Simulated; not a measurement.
# Zero-field ¹³⁹La quadrupole resonance lines of monazite-type LaVO₄: the η² expansion and the asymmetry read from a line ratio

Before searching for the ¹³⁹La resonance in monoclinic, monazite-type LaVO₄, I want to know where to tune the spectrometer. The La site has nine oxygen neighbours and no symmetry that would force the field gradient to be axial, so the asymmetry $\eta$ must be kept. I use the expansion to order $\eta^2$ as a hand check on a full diagonalisation, and I also want to know whether the ratio of the two lowest lines gives $\eta$ back.

## Levels of the axial problem

With no magnetic field, the quadrupole Hamiltonian is

$$\frac{H_Q}{h}=\frac{\nu_Q}{6}\left[3I_z^2-I(I+1)+\frac{\eta}{2}\left(I_+^2+I_-^2\right)\right],\qquad \nu_Q=\frac{3C_Q}{2I(2I-1)}.$$

For $I=7/2$ and $\eta=0$, the levels in units of $h\nu_Q$ are

$$\varepsilon_m=\frac{m^2}{2}-\frac{21}{8},\qquad \varepsilon_{1/2}=-\tfrac52,\quad \varepsilon_{3/2}=-\tfrac32,\quad \varepsilon_{5/2}=\tfrac12,\quad \varepsilon_{7/2}=\tfrac72 .$$

Each is a doublet $\pm m$, and neighbouring doublets lie $\nu_Q$, $2\nu_Q$ and $3\nu_Q$ apart. The sign of $C_Q$ turns the level scheme over but leaves the line frequencies alone, so its magnitude is enough.

## The asymmetry term to second order

The $\eta$ term changes $m$ by 2. The partners in a doublet differ by $2m$, which is odd, so the term neither joins them nor has a diagonal element. The matrix splits into the chain $7/2,\,3/2,\,-1/2,\,-5/2$ and its mirror image. Within one chain no two levels coincide, so I may use ordinary perturbation theory.

From $\langle m+1|I_+|m\rangle^2=I(I+1)-m(m+1)$, the squared couplings in units of $(h\nu_Q)^2$ are

$$|V_{7/2,\,3/2}|^2=\frac{7\cdot12}{12^2}\eta^2=\frac{7}{12}\eta^2,$$

$$|V_{3/2,\,-1/2}|^2=\frac{15\cdot16}{12^2}\eta^2=\frac53\eta^2,$$

$$|V_{-1/2,\,-5/2}|^2=\frac{12\cdot15}{12^2}\eta^2=\frac54\eta^2 .$$

Dividing each by the level difference and summing gives the shifts

$$\delta_{1/2}=\left(-\frac53-\frac{5}{12}\right)\eta^2=-\frac{25}{12}\eta^2,\qquad \delta_{3/2}=\left(\frac53-\frac{7}{60}\right)\eta^2=\frac{31}{20}\eta^2,$$

$$\delta_{5/2}=\frac{5}{12}\eta^2,\qquad \delta_{7/2}=\frac{7}{60}\eta^2 .$$

They add up to zero, as they must for a traceless Hamiltonian. Their differences give the lines:

$$\nu_1=\nu_Q\left(1+\frac{109}{30}\eta^2\right),\quad \nu_2=2\nu_Q\left(1-\frac{17}{30}\eta^2\right),\quad \nu_3=3\nu_Q\left(1-\frac{1}{10}\eta^2\right).$$

The large coefficient in $\nu_1$ comes mostly from $3/2$ and $-1/2$, which are the closest levels in the chain and also the most strongly coupled.

## Numbers for the La site

| quantity | symbol | value | unit | origin |
| --- | --- | --- | --- | --- |
| principal value V_xx of the field gradient (∣V_xx∣ ≤ ∣V_yy∣ ≤ ∣V_zz∣) | $V_{xx}$ | −3.647 | 10²¹ V/m² | computed [1] |
| principal value V_yy of the field gradient (∣V_xx∣ ≤ ∣V_yy∣ ≤ ∣V_zz∣) | $V_{yy}$ | −9.129 | 10²¹ V/m² | computed [1] |
| principal value V_zz of the field gradient (∣V_xx∣ ≤ ∣V_yy∣ ≤ ∣V_zz∣) | $V_{zz}$ | 12.78 | 10²¹ V/m² | computed [1] |
| quadrupole moment of ¹³⁹La | $Q$ | 0.206 | barn | tabulated nuclear quadrupole moment (Pyykkö's 2018 table) |
| nuclear spin of ¹³⁹La | $I$ | 3.5 | – | tabulated |
| ratio ν₂/ν₁ of the exact lines, taken as if measured | $R$ | 1.2355 | – | exact diagonalisation of the 8×8 quadrupole matrix with the same C_Q and η |

[1] Computed: unnamed code, PBEsol, k mesh 3×3×3, smearing 0.02 eV, field gradient with PAW reconstruction, scalar-relativistic, positions as given in the measured cell.

Constants: $h$ = 4.1357×10⁻¹⁵ eV s.

The asymmetry parameter is

$$\eta=\frac{V_{xx}-V_{yy}}{V_{zz}}=\frac{-3.647-(-9.129)}{12.78}=0.4290 .$$

For the coupling constant, I convert barn to m² with $10^{-28}$. With $h$ in eV s, the elementary charge cancels:

$$|C_Q|=\frac{eQV_{zz}}{h}=\frac{0.206\times10^{-28}\times12.78\times10^{21}}{4.1357\times10^{-15}}\ \text{Hz}=63.66\ \text{MHz}.$$

The quadrupole frequency follows as

$$\nu_Q=\frac{3\times63.66}{2\times3.5\times(2\times3.5-1)}=4.547\ \text{MHz}.$$

The three lines to order $\eta^2$ are then

$$\nu_1=4.547\left(1+\frac{109}{30}\times0.4290^2\right)=7.587\ \text{MHz},$$

$$\nu_2=2\times4.547\left(1-\frac{17}{30}\times0.4290^2\right)=8.146\ \text{MHz},$$

$$\nu_3=3\times4.547\left(1-\frac{1}{10}\times0.4290^2\right)=13.39\ \text{MHz}.$$

## Reading the asymmetry back

The ratio $R=\nu_2/\nu_1$ does not contain $C_Q$. I take its value from the exact lines as if a spectrometer had given it, and solve the second-order expression for $\eta$:

$$R=\frac{2(1-17\eta^2/30)}{1+109\eta^2/30}\quad\Rightarrow\quad \eta_R=\sqrt{\frac{2-R}{109R/30+34/30}},$$

$$\eta_R=\sqrt{\frac{2-1.2355}{109\times1.2355/30+34/30}}=0.369 .$$

## Against the full matrix

The reference lines come from diagonalising the 8×8 matrix with the same $C_Q$ and $\eta$, so they test the series and not the field gradient. One chain is enough to repeat them. Expanding its 4×4 determinant gives, for the level $\lambda$ in units of $h\nu_Q$,

$$\begin{aligned}
&(\lambda-\tfrac72)(\lambda+\tfrac32)(\lambda+\tfrac52)(\lambda-\tfrac12)\\
&-\eta^2\left[\tfrac{7}{12}(\lambda+\tfrac52)(\lambda-\tfrac12)+\tfrac53(\lambda-\tfrac72)(\lambda-\tfrac12)+\tfrac54(\lambda-\tfrac72)(\lambda+\tfrac32)\right]+\tfrac{35}{48}\eta^4=0 .
\end{aligned}$$

The four roots can be found by trial, starting from the axial levels. Their successive differences, times $\nu_Q$, are the three lines.

| quantity | estimate | reference | unit | estimate less reference |
| --- | --- | --- | --- | --- |
| line 1/2 ↔ 3/2 | 7.587 | 6.887 (a) | MHz | +0.700 (+10.2 %) |
| line 3/2 ↔ 5/2 | 8.146 | 8.508 (a) | MHz | −0.36 (−4.3 %) |
| line 5/2 ↔ 7/2 | 13.39 | 13.38 (a) | MHz | +0.010 (+0.1 %) |
| asymmetry read back | 0.369 | 0.429 (b) | – | −0.0600 |

(a) Exact diagonalisation of the 8×8 quadrupole matrix with the same C_Q and η.

(b) The asymmetry that went into the exact lines.

For this computed gradient the lines therefore lie at 6.887, 8.508 and 13.38 MHz. The series puts the first too high and the second too low, and it agrees on the third.

The close pair explains this pattern. Taken alone, its separation is

$$\nu_Q\sqrt{1+\frac{20}{3}\eta^2}=\nu_Q\left(1+\frac{10}{3}\eta^2-\frac{50}{9}\eta^4+\dots\right).$$

Here the root is about 1.5, while its expansion to order $\eta^2$ gives about 1.6. Times $\nu_Q$, the unrounded difference is roughly 0.55 MHz, most of the miss in $\nu_1$; the rest comes from the couplings to the outer levels. The series pushes the two levels of the pair too far apart by equal amounts. Both errors enter $\nu_1$, but only that of the upper level enters $\nu_2$, with the opposite sign and about half the size. Neither level takes part in $\nu_3$.

The asymmetry read back is 14 % too low. At the true $\eta$ the series gives a ratio of 1.074 instead of 1.2355. It makes the ratio fall too fast, so a smaller $\eta$ already reproduces the given value. The fault lies in the formula and not in the ratio: I would vary $\eta$ in the determinant equation until its roots reproduce $R$.

For tuning the spectrometer, the gradient matters as much as the series. All lines scale with $V_{zz}$ at fixed $\eta$, and I would allow at least 10 % for the computed gradient. A shift of a hundredth of an ångström in a first-shell bond can already change it by several per cent. I would therefore search at least a tenth of its frequency to either side of each line.

## Where the expansion holds

For spin 7/2, the $\eta^4$ term of the close pair reaches one per cent of $\nu_Q$ near $\eta\approx0.2$, and I would trust the formula for $\nu_1$ only up to there. The power series of the pair converges only for $20\eta^2/3<1$, that is, for $\eta$ below about 0.4. This site lies just outside, so carrying the series to higher orders is no cure. The full matrix takes over and serves up to $\eta=1$. For higher spins the useful range of the series is smaller still.

The mixing of states also gives weak intensity to transitions with $\Delta m=\pm2$ in the axial labelling. A weak line at $\nu_1+\nu_2$ would help to confirm the assignment.

Both the series and the matrix as written require the Zeeman splitting to be negligible beside $\nu_Q$. In a moderate field the Zeeman term must be added to the matrix, and in a strong one the quadrupole term becomes the perturbation. Warming leaves the formulas intact as long as the structure is kept, but librations average the gradient and typically lower the lines by a few per cent up to room temperature, so I would extend the search further downwards than upwards.

Cost of the run (SCF and fields at the nuclei, PBEsol, LaVO4, 24 atoms, k-mesh 3×3×3, cutoff 420 eV): 5 s of wall time on 8 threads of Arm Neoverse V2, shared host.

[Starting structures of one or more of these runs were taken from the Crystallography Open Database.]
